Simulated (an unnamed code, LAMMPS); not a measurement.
# A ladder of settings on Mg2+ BF4- in dimethyl sulfoxide and 1,3-dioxolane at 400 K (73 atoms)

Aim: see how far forces, energy, pressure and gap of Mg2+ BF4- in dimethyl sulfoxide and 1,3-dioxolane at 400 K (73 atoms) move when the settings change, and what each change costs. A setting counts as converged where the r.m.s. difference of forces stays under 1 % of the r.m.s. force.

Calculated with the unnamed code; Kohn-Sham DFT, PBE+D4, PAW (set soft_2), plane waves.

### 1. The structure

The cell holds 73 atoms: 11 C, 6 O, 30 H, 4 S, 4 B, 16 F and 2 Mg. Cell: a = 9.474 Å, b = 9.474 Å, c = 9.474 Å, α = 90.0°, β = 90.0°, γ = 90.0°. 4 dimethyl sulfoxide, 1 1,3-dioxolane, 2 Mg2+, 4 BF4- placed at random, at 1.53 g/cm³; overlaps pushed apart, then 10 ps at 550 K with stiff harmonic cages for PF6 and BF4 with UFF radii; divalent ions of Li, Roberts, Chakravorty and Merz (J. Chem. Theory Comput. 9, 2733 (2013)); MMFF94 bonds, angles, torsions, charges and radii (Halgren, J. Comput. Chem. 17, 490 (1996)) in harmonic and 12-6 forms; charges of ions scaled by 0.8. Snapshot after 30 ps at 400 K and fixed volume.

Before any run, some limits are plain. The network of contacts between molecules at the start is that of the classical potential that made the cell, and needn't be the one that DFT or experiment would give. The density was typed from a rule of thumb and may lie off the real one at this temperature. Only the Γ point is sampled in the main run, in a cell whose shortest periodic width is 9 Å.

### 2. How the cell was made

A classical potential supplies the starting structure, since it reaches far longer times than DFT.

This step: classical MD, stiff harmonic cages for PF6 and BF4 with UFF radii; divalent ions of Li, Roberts, Chakravorty and Merz (J. Chem. Theory Comput. 9, 2733 (2013)); MMFF94 bonds, angles, torsions, charges and radii (Halgren, J. Comput. Chem. 17, 490 (1996)) in harmonic and 12-6 forms; charges of ions scaled by 0.8 (LAMMPS 22 Jul 2025 - Update 4).

Contents of in.lmp:

```
# Mg2+ BF4- in dimethyl sulfoxide and 1,3-dioxolane
units real
atom_style full
boundary p p p
bond_style harmonic
angle_style harmonic
dihedral_style opls
improper_style harmonic
special_bonds lj 0 0 0.5 coul 0 0 0.75
read_data data.lmp
neigh_modify delay 0 every 1 check yes one 4000
comm_modify cutoff 12.0
timestep 0.5
thermo_style custom step time temp pe press density
thermo_modify norm yes
# push overlapping molecules apart
pair_style soft 2.6
pair_coeff * * 0.0
variable a equal ramp(1,60)
fix ad all adapt 1 pair soft a * * v_a
velocity all create 550 647446 mom yes dist gaussian
fix lim all nve/limit 0.03
fix lan all langevin 550 550 50 647447 zero yes
thermo 1000
run 3000 post no
unfix ad
pair_style lj/cut/coul/long 8.5
pair_modify mix arithmetic tail yes
pair_coeff 1 1 0.0678 3.3680   # C
pair_coeff 2 2 0.0763 3.0430   # O
pair_coeff 3 3 0.0216 2.5400   # H
pair_coeff 4 4 0.2681 3.6400   # S
pair_coeff 5 5 0.0763 2.9870   # O
pair_coeff 6 6 0.1800 3.6375   # B
# [... 20 lines left out ...]
compute msd all msd com yes
thermo 7500
fix md all nvt temp 400 400 100
run 30000 post no
print "== T400: mean square displacement over the hold $(c_msd[4]:%.2f) A^2"
unfix md
uncompute msd
write_dump all custom T400.dump id type xs ys zs modify sort id
```

On the command line:

```sh
$ lmp -in in.lmp -log none -nocite
```

Numbers of over 12 decimals in the logs are rounded to 6 here.

The log of the run:

```text
LAMMPS (22 Jul 2025 - Update 4)
Reading data file ...
  orthogonal box = (0 0 0) to (9.47375 9.47375 9.47375)
  73 atoms
  orthogonal box = (0 0 0) to (9.47375 9.47375 9.47375)
  87 bonds
  80 angles
  69 dihedrals
WARNING: Bond/angle/dihedral extent > half of periodic box length
   Step          Time           Temp          PotEng         Press         Density
         0   0              550            0.30679344     8216.6599      1.5279984
      1000   500            529.69126      1.7574248      27310.736      1.5279984
      2000   1000           470.3075       1.5210791      26928.323      1.5279984
      3000   1500           545.7165       1.6713105      21434.269      1.5279984
WARNING: Bond/angle/dihedral extent > half of periodic box length
PPPM initialization ...
  G vector (1/distance) = 0.31438479
  grid = 6 6 6
[... 31 lines left out ...]
WARNING: Bond/angle/dihedral extent > half of periodic box length
   Step          Time           Temp          PotEng         Press         Density
[... 4 lines left out ...]
WARNING: Bond/angle/dihedral extent > half of periodic box length
WARNING: Bond/angle/dihedral extent > half of periodic box length
   Step          Time           Temp          PotEng         Press         Density
[... 2 lines left out ...]
     30000   29000          379.68028     -9.8468678     -1467.0348      1.5279984
     37500   36500          408.51376     -9.8816088      9794.9914      1.5279984
     45000   44000          410.19127     -9.8392276      13960.851      1.5279984
     47000   46000          376.58451     -9.7376497     -323.35156      1.5279984
WARNING: Bond/angle/dihedral extent > half of periodic box length
== T400: mean square displacement over the hold 4.06 A^2
```

The input also reads data.lmp (atoms, bonds and types; not printed here).

### 3. Plane-wave single point

The first run fixes the reference, at a cutoff of 420 eV.

Contents of input.yaml:

```yaml
crystal:
  lattice:
    - [9.47375, 0.0, 0.0]
    - [0.0, 9.47375, 0.0]
    - [0.0, 0.0, 9.47375]
  atoms:
    - { symbol: C, position: [0.11961, 0.61783, 0.52324] }
    - { symbol: C, position: [0.23285, 0.60421, 0.41256] }
    - { symbol: O, position: [0.15609, 0.52964, 0.30984] }
    - { symbol: C, position: [0.03186, 0.61303, 0.31013] }
    - { symbol: O, position: [0.00472, 0.67245, 0.44936] }
    - { symbol: H, position: [0.13875, 0.68596, 0.61063] }
    - { symbol: H, position: [0.07071, 0.51726, 0.56139] }
    - { symbol: H, position: [0.31551, 0.54055, 0.45997] }
    - { symbol: H, position: [0.28071, 0.70285, 0.36758] }
    - { symbol: H, position: [0.04164, 0.697, 0.22998] }
    - { symbol: H, position: [0.9465, 0.53788, 0.2903] }
    - { symbol: C, position: [0.75724, 0.79172, 0.11967] }
    - { symbol: S, position: [0.79812, 0.71075, 0.95016] }
    - { symbol: C, position: [0.8636, 0.86309, 0.86896] }
    - { symbol: O, position: [0.65876, 0.67216, 0.88703] }
    - { symbol: H, position: [0.70473, 0.71378, 0.18009] }
    - { symbol: H, position: [0.85611, 0.82298, 0.16458] }
    - { symbol: H, position: [0.68765, 0.88062, 0.09418] }
    - { symbol: H, position: [0.78776, 0.95118, 0.85978] }
    - { symbol: H, position: [0.96225, 0.89307, 0.91129] }
    - { symbol: H, position: [0.89316, 0.82658, 0.76238] }
    - { symbol: C, position: [0.04184, 0.05039, 0.51286] }
    - { symbol: S, position: [0.2106, 0.15027, 0.4816] }
    - { symbol: C, position: [0.20577, 0.22971, 0.65898] }
    - { symbol: O, position: [0.17416, 0.26754, 0.37791] }
    - { symbol: H, position: [0.05416, 0.97239, 0.59218] }
    - { symbol: H, position: [0.96118, 0.13281, 0.56005] }
    - { symbol: H, position: [0.00438, 0.99195, 0.42236] }
    - { symbol: H, position: [0.21347, 0.34157, 0.65614] }
    - { symbol: H, position: [0.10288, 0.21476, 0.7001] }
    - { symbol: H, position: [0.29108, 0.17488, 0.72733] }
    - { symbol: C, position: [0.57221, 0.17786, 0.61768] }
    - { symbol: S, position: [0.51656, 0.35893, 0.5968] }
    - { symbol: C, position: [0.69354, 0.41712, 0.53316] }
    - { symbol: O, position: [0.48705, 0.40954, 0.74329] }
    - { symbol: H, position: [0.52362, 0.1137, 0.53211] }
    - { symbol: H, position: [0.69274, 0.16789, 0.62555] }
    - { symbol: H, position: [0.54279, 0.13805, 0.725] }
    - { symbol: H, position: [0.67954, 0.53307, 0.51782] }
    - { symbol: H, position: [0.77855, 0.41096, 0.61887] }
    - { symbol: H, position: [0.73986, 0.36586, 0.43386] }
    - { symbol: C, position: [0.39385, 0.99221, 0.2038] }
    - { symbol: S, position: [0.34866, 0.06813, 0.03296] }
    - { symbol: C, position: [0.52799, 0.13282, 0.99964] }
    - { symbol: O, position: [0.2496, 0.19028, 0.06715] }
    - { symbol: H, position: [0.46752, 0.06934, 0.26674] }
    - { symbol: H, position: [0.29797, 0.96755, 0.25977] }
    - { symbol: H, position: [0.44647, 0.89504, 0.16019] }
    - { symbol: H, position: [0.514, 0.21504, 0.91851] }
    - { symbol: H, position: [0.57904, 0.17524, 0.09403] }
    - { symbol: H, position: [0.58553, 0.04897, 0.95038] }
    - { symbol: B, position: [0.44678, 0.80867, 0.64748] }
    - { symbol: F, position: [0.33608, 0.84599, 0.54996] }
    - { symbol: F, position: [0.45945, 0.66566, 0.6771] }
    - { symbol: F, position: [0.41078, 0.8503, 0.78786] }
    - { symbol: F, position: [0.58739, 0.84544, 0.59884] }
    - { symbol: B, position: [0.49999, 0.49135, 0.17995] }
    - { symbol: F, position: [0.59537, 0.50936, 0.28676] }
    - { symbol: F, position: [0.54513, 0.48542, 0.03801] }
    - { symbol: F, position: [0.39542, 0.59456, 0.14667] }
    - { symbol: F, position: [0.40659, 0.37203, 0.20744] }
    - { symbol: B, position: [0.88787, 0.25513, 0.11492] }
    - { symbol: F, position: [0.88682, 0.14606, 0.00276] }
    - { symbol: F, position: [0.80881, 0.3684, 0.06653] }
    - { symbol: F, position: [0.0282, 0.27807, 0.15228] }
    - { symbol: F, position: [0.81509, 0.20903, 0.23118] }
    - { symbol: B, position: [0.13573, 0.58137, 0.91501] }
    - { symbol: F, position: [0.12347, 0.71901, 0.95657] }
    - { symbol: F, position: [0.13171, 0.50276, 0.04283] }
    - { symbol: F, position: [0.28076, 0.56759, 0.87127] }
    - { symbol: F, position: [0.05656, 0.54574, 0.80308] }
    - { symbol: Mg, position: [0.49134, 0.57547, 0.85416] }
    - { symbol: Mg, position: [0.20859, 0.36163, 0.20369] }
kpoints:
  mp_grid: { grid: [1, 1, 1] }
hamiltonian:
  xc: pbe
  dispersion: d4
scf:
  occupations: { method: fixed }
output:
  forces: true
  stress: true
  populations: intrinsic
  dos:
    method: { smearing: { sigma: 0.15 } }
    de: 0.1
    projected: { site_lists: { B: [B], C: [C], F: [F], H: [H], Mg: [Mg] } }
  eigenvalues: true
  write_density: true
  write_potential: true
  volumetric_format: npy
```

On the command line:

```sh
$ dft run input.yaml --threads 4 --pin off --max-ram 8192MiB --backend cpu --events-out ev --progress --plain --runs-dir out
```

The log of the run:

```text
Engine: dft, x86_64-unknown-linux-gnu
Pseudopotentials: kind: paw
Pseudopotential: C, paw, valence charge 4, recommended cutoff 420 eV (normal), C.paw
Pseudopotential: O, paw, valence charge 6, recommended cutoff 420 eV (normal), O.paw
Pseudopotential: H, paw, valence charge 1, recommended cutoff 420 eV (normal), H.paw
Pseudopotential: S, paw, valence charge 6, recommended cutoff 420 eV (normal), S.paw
Pseudopotential: B, paw, valence charge 3, recommended cutoff 420 eV (normal), B.paw
Pseudopotential: F, paw, valence charge 7, recommended cutoff 420 eV (normal), F.paw
Pseudopotential: Mg, paw, valence charge 10, recommended cutoff 420 eV (normal), Mg.paw
[... 5 lines on functional and potentials left out ...]
Crystal: 73 atoms, lattice volume = 850.287 Å³
Basis set: ecut = 420 eV, 16663 PW (Γ), exchange–correlation on 128×128×128 points (8 copies of the dense FFT grid, shifted against one another)
Bands: 212, of which v1, the nominal top of the filled ones, is band 139 counted from 1 (138 counted from 0)
Symmetry: 1 space group operations
Space group: P1 (ITA 1), of the structure as read, at distance tolerance 9.5e-5 Å
k-points: 1
[... 15 lines on functional and potentials left out ...]
Initial density: superposition of atomic densities (neutral atoms: chi_scale 0, normalization atom), corrected by the library's trained network
Initial wavefunctions: pseudopotential atomic-orbital guess
Functional: x = pbe(κ = 0.804, μ = 0.219515), c = pbe(β = 0.066725)
SCF iter   1: F=—  HF=-27676.721500 eV  |F-HF|=—  |Δ(HF+E_count)|=         —  Δρ=6.33e-3  dr2=4.94e-1  ethr=1.77e-3  ⟨swp⟩=5.0  Hψ=770  notcnv=0  defer=71
preconditioner: auto → Resta (q_TF=auto, 2.264 Å⁻¹)  ε∞=2.5  [insulator: Δε(μ)=4.773 eV  Ē_g=16.184 eV  n_scr=170 (ndim 8)  ℏωp=20.1 eV  f_vac=0.259  ε∞_Penn≈2.5]
SCF iter   2: F=—  HF=-27676.602044 eV  |F-HF|=—  |Δ(HF+E_count)|=   1.19e-1  Δρ=3.36e-3  dr2=9.41e-2  ethr=1.78e-4  ⟨swp⟩=3.0  Hψ=361  notcnv=0  defer=71
SCF iter   3: F=—  HF=-27676.585324 eV  |F-HF|=—  |Δ(HF+E_count)|=   1.67e-2  Δρ=1.42e-3  dr2=3.14e-2  ethr=3.39e-5  ⟨swp⟩=3.0  Hψ=261  notcnv=0  defer=71
SCF iter   4: F=—  HF=-27676.577578 eV  |F-HF|=—  |Δ(HF+E_count)|=   7.75e-3  Δρ=5.52e-4  dr2=3.66e-3  ethr=1.13e-5  ⟨swp⟩=2.0  Hψ=258  notcnv=0  defer=71
SCF iter   5: F=—  HF=-27676.576780 eV  |F-HF|=—  |Δ(HF+E_count)|=   7.98e-4  Δρ=2.81e-4  dr2=6.76e-4  ethr=1.32e-6  ⟨swp⟩=2.0  Hψ=377  notcnv=0  defer=71
SCF iter   6: F=—  HF=-27676.576703 eV  |F-HF|=—  |Δ(HF+E_count)|=   7.66e-5  Δρ=1.21e-4  dr2=1.11e-4  ethr=2.43e-7  ⟨swp⟩=2.0  Hψ=263  notcnv=0  defer=69
SCF iter   7: F=—  HF=-27676.576700 eV  |F-HF|=—  |Δ(HF+E_count)|=   3.69e-6  Δρ=3.42e-5  dr2=9.89e-6  ethr=3.98e-8  ⟨swp⟩=2.0  Hψ=263  notcnv=0  defer=69
SCF iter   8: F=—  HF=-27676.577783 eV  |F-HF|=—  |Δ(HF+E_count)|=   1.08e-3  Δρ=1.45e-5  dr2=1.56e-6  ethr=3.56e-9  ⟨swp⟩=2.0  Hψ=284  notcnv=0  defer=69
SCF iter   9: F=—  HF=-27676.577784 eV  |F-HF|=—  |Δ(HF+E_count)|=   1.91e-7  Δρ=6.35e-6  dr2=2.90e-7  ethr=5.61e-10  ⟨swp⟩=2.0  Hψ=263  notcnv=0  defer=69
SCF iter  10: F=-27676.577784 eV  HF=-27676.577784 eV  |F-HF|=9.02e-9  |Δ(HF+E_count)|=   1.96e-8  Δρ=1.93e-6  dr2=3.17e-8  ethr=3.60e-11  ⟨swp⟩=23.0  Hψ=2199  notcnv=0
SCF 1 converged in 10 iterations: F = -27676.577784 eV  dr2 = 3.17e-8
  greatest PAW one-centre occupation: 1.000 electrons in one spin orbital (limit 2), on the Mg atom at site 72 (counted from 0), in its partial waves of l = 0
WARN: The input density's exchange-correlation potential varies sharply where the density is thin. Do not read a vacuum level from v_tot or v_xc, or from such a field of the output density. On a cell that repeats whose density bears no net charge and no dipole along the vacuum's axis use v_es (v_loc + v_h of the components); [...]
SCF converged after 10 iterations
Free energy (F): -27676.577784 eV
Harris-Foulkes:  -27676.577784 eV  (|F-HF|=9.02e-9)
Internal energy: -27676.577784 eV  (E = F + TS)
E sigma→0 (E₀):  -27676.577784 eV
Fermi energy:    0.052269 eV
--- Per-component energies (eV) ---
  E_band       = -2909.897695
  E_kinetic    = 6577.414941
  E_local      = -31974.638043  (includes V_loc(G=0)·N_el)
  E_nonlocal   = 2162.714356
  E_hartree    = 12781.815373
  E_xc         = -3089.682337
  E_vxc        = -3776.361532  (∫ρ·V_xc dr)
  E_paw        = -8574.981027  (= ΣΔE_a)
  E_vpaw       = -1462.664454  (= ΣTr[D̂ρ^β])
  E_aug_tail   = 0.008011  (compensation charges beyond the density's cutoff)
  E_ewald      = -5554.997516
  E_disp       = -4.231542  (pairwise vdW)
  E_smearing   = -0.000000  (= −TS)
  E_closure    = -0.000000  (closes the sum)
  Σ components = -27676.577784   (vs F -27676.577784, Δ=0.00e0)
--- Forces (eV/Å), atoms counted from 1 ---
  atom   1  C     -0.55106014    -0.36298642     0.91033886
  atom   2  C      1.41652844    -0.04263343     1.63995633
  atom   3  O     -0.40703271     1.32401602     0.37774564
  atom   4  C     -2.26074062    -0.23857463    -0.67611838
  atom   5  O     -0.24690715     0.72620351    -2.58810088
  atom   6  H      0.52571663     0.45813914     0.71583150
  atom   7  H      1.55155007    -0.12810432     0.14290136
  atom   8  H      0.54423115    -0.39160270    -0.39756523
  atom   9  H     -0.60985958    -0.53900425     0.50421791
  atom  10  H     -0.08664591    -0.04520498     0.16993791
  atom  11  H     -0.30222340     0.17387072    -0.57200866
  atom  12  C     -0.37285205     0.35273918    -1.62010062
  atom  13  S      1.33609386    -0.58734468     1.63763305
  atom  14  C     -0.99181661     0.25090294    -2.23277125
[...]
atom  72  Mg    -0.97850206     0.14594515     0.89649765
  atom  73  Mg    -0.63584531    -0.62814108    -1.72090717
  max |Σ_I F_I| component: 1.29e-4 eV/Å
--- Stress (GPa, compression-positive) ---
        1.236172       0.100456       0.349867
        0.100457       3.555474      -0.551465
        0.349868      -0.551470       1.677679
  P = ⅓ Tr σ = 2.1564 GPa (21.564 kbar)
--- Band table (eV) ---
  k-point 0: bands = ["-73.6112", "-73.3605", "-40.4002", "-40.3888", [... 196 levels ...], "11.1959", "11.3044", "11.4583", "11.5721", "11.5819", "11.6782", "11.7272", "11.8026", "11.8247", "11.9498", "12.0051", "12.1573"]
--- intrinsic populations: 73 sites ---
  site symbol       q [e]
     0      C      4.1206
     1      C      4.1464
     2      O      6.4384
[...]
72     Mg      8.3558
  spilling = 0.000000 (of n_electrons = 278.000000)
```

The job ended after 7.1 s (4 threads of Intel Xeon 6975P-C (Granite Rapids), shared host; peak memory 0.97 GiB).

The program notes that the exchange-correlation potential is rough where the density is thin.

Read from the output:

```
free energy                                      : -27676.5778 eV
free energy per atom                             : -379.1312 eV/atom
SCF cycles                                       : 10
pressure                                         : 2.156 GPa
r.m.s. force component                           : 0.9379 eV/Å
longest force                                    : 2.863 eV/Å
Fermi energy                                     : 0.05227 eV
gap (highest filled to lowest empty level) : 4.328 eV
```

The r.m.s. force component of 0.94 eV/Å and the pressure of 2.2 GPa set the scale for the differences below.

### 4. K-mesh 2×2×2

Large cells are often run on few k-points; this run checks whether the reference had enough.

input.yaml, the sections that differ from step 3:

```yaml
kpoints:
  mp_grid: { grid: [2, 2, 2] }
output:
  forces: true
  stress: true
  populations: true
  dos:
    method: { smearing: { sigma: 0.15 } }
    de: 0.1
    projected: { site_lists: { B: [B], C: [C], F: [F], H: [H], Mg: [Mg] } }
  eigenvalues: true
# crystal, hamiltonian, scf: as in step 3
```

The log of the run:

```text
[...]
Crystal: 73 atoms, lattice volume = 850.287 Å³
Basis set: ecut = 420 eV, 16663 PW (Γ), exchange–correlation on 128×128×128 points (8 copies of the dense FFT grid, shifted against one another)
Bands: 212, of which v1, the nominal top of the filled ones, is band 139 counted from 1 (138 counted from 0)
Symmetry: 1 space group operations
[...]
k-points: 8
[...]
SCF iter   1: F=—  HF=-27676.725014 eV  |F-HF|=—  |Δ(HF+E_count)|=         —  Δρ=6.29e-3  dr2=4.89e-1  ethr=1.77e-3  ⟨swp⟩=5.0  Hψ=6158  notcnv=0  defer=564
[...]
SCF iter   9: F=—  HF=-27676.582262 eV  |F-HF|=—  |Δ(HF+E_count)|=   1.86e-7  Δρ=6.33e-6  dr2=2.88e-7  ethr=5.73e-10  ⟨swp⟩=2.0  Hψ=2097  notcnv=0  defer=552
SCF iter  10: F=-27676.582262 eV  HF=-27676.582262 eV  |F-HF|=8.28e-9  |Δ(HF+E_count)|=   2.40e-8  Δρ=1.91e-6  dr2=3.14e-8  ethr=3.60e-11  ⟨swp⟩=16.8  Hψ=11969  notcnv=0
SCF 1 converged in 10 iterations: F = -27676.582262 eV  dr2 = 3.14e-8
[...]
SCF converged after 10 iterations
Free energy (F): -27676.582262 eV
[...]
Internal energy: -27676.582262 eV  (E = F + TS)
E sigma→0 (E₀):  -27676.582262 eV
Fermi energy:    0.054319 eV
[...]
Σ components = -27676.582262   (vs F -27676.582262, Δ=0.00e0)
--- Forces (eV/Å), atoms counted from 1 ---
  atom   1  C     -0.56310353    -0.38167977     0.90758801
  atom   2  C      1.42139236    -0.04882026     1.63539665
  atom   3  O     -0.39650540     1.32527159     0.38403682
  atom   4  C     -2.26426926    -0.23417192    -0.67550961
[...]
atom  73  Mg    -0.63657371    -0.63306953    -1.72718982
  max |Σ_I F_I| component: 1.26e-4 eV/Å
--- Stress (GPa, compression-positive) ---
        1.253297       0.094125       0.352422
        0.094127       3.545688      -0.553101
        0.352423      -0.553106       1.672926
  P = ⅓ Tr σ = 2.1573 GPa (21.573 kbar)
--- Band table (eV; the first three rows and the last of 8) ---
[...]
--- Löwdin populations: 73 sites ---
  site symbol       q [e]
     0      C      4.0521
     1      C      4.0813
     2      O      6.3881
[...]
72     Mg      8.3542
  spilling = 0.011354 (of n_electrons = 278.000000)
```

It took 36 s on 4 threads; peak memory 3.9 GiB; 2.2 min of CPU time.

Forces differ from the reference by 6.3 meV/Å r.m.s., 0.67 % of their size, within a tolerance of 1 %; the energy by -0.061 meV/atom and the gap by -0.12 eV. It took 36 s and 10 cycles; the reference's time can't be set against it, since the two runs asked for unlike analyses.

[end of part 1 of 4]

[Logs are printed without paths, hosts, clocks, repeated set-up lines and the standing remarks that a program may print on its own settings, such as how far it seeks lower states.]

[Hosts, paths, dates, database ids (printed as entryN), source tags and the programs' standing remarks are cut or masked in the printed files.]

[The MMFF94 radii named for the starting cell were scaled by 0.96; in molecules described by MMFF94, hydrogen bound to N, O or S took a small fixed 12-6 site in their place.]
